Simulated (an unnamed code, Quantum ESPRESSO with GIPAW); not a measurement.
# RbBH4: working out the 87Rb quadrupolar coupling

A plane-wave PAW calculation (PBE, the unnamed code) gives this electric field gradient, in 10²¹ V/m² and Cartesian axes, at one Rb site of RbBH4 (atom 1; RbH8; site symmetry 222):

```
     -1.6535        0.0000        0.0000
      0.0000        1.6159        0.0000
      0.0000        0.0000        0.0377
```

87Rb has spin 3/2, Q = 0.1335 barn and |γ|/2π = 13.9814 MHz/T. The cell is the C222 form of a database entry, hydrogen atoms relaxed, static and at 0 K. 

**Task.** Find C_Q, η_Q and ν_Q, and the shift and width of the central transition under fast MAS at 9.4 T and 18.8 T.

1. The tensor is symmetric and traceless. Its eigenvalues, ordered by size, are V_xx = 0.0377, V_yy = 1.6159 and V_zz = -1.6535.

2. η_Q = (V_xx − V_yy)/V_zz = 0.954.

3. C_Q = eQV_zz/h. One unit of 10²¹ V/m² with one barn gives 24.18 MHz, so C_Q = 24.18 × 0.1335 × −1.6535 = -5.338 MHz. A spectrum shows its size, not its sign.

4. ν_Q = 3C_Q/[2I(2I−1)] = 2.669 MHz in size, and P_Q = |C_Q|√(1 + η²/3) = 6.094 MHz.

5. The resonances lie at ν0 = 131.43 and 262.85 MHz, so ν_Q/ν0 is 0.020 at most and second order holds. The centre of gravity moves by δ_Q = −(3/40)(P_Q/ν0)² F × 10⁶ ppm, with F = [I(I+1) − 3/4]/[I²(2I−1)²] = 0.3333: -53.8 ppm at 9.4 T and -13.4 ppm at 18.8 T.

6. Summing the second-order term over orientations gives a full width of 119 ppm (16 kHz) and 29.7 ppm (7.8 kHz). In ppm both fall as 1/B²: (9.4/18.8)² = 0.250. The spinning rate must pass the static width for this shape to show cleanly.

Cost of the run (unnamed code, SCF and fields at the nuclei, PBE, RbBH4, 6 atoms, k-mesh 7×7×6, cutoff 420 eV): 2.5 s of wall time on 2 threads of Arm Neoverse V2, shared host.

[Banner, clock, file and message-heading lines were taken out of the pw.x and gipaw.x logs.]

[Logs are printed without paths, hosts, clocks, repeated set-up lines and the standing remarks that a program may print on its own settings, such as how far it seeks lower states.]

[Hosts, paths, dates, database ids (printed as entryN), source tags and the programs' standing remarks are cut or masked in the printed files.]

[This study's Quantum ESPRESSO runs used a patched development version (8.0dev).]
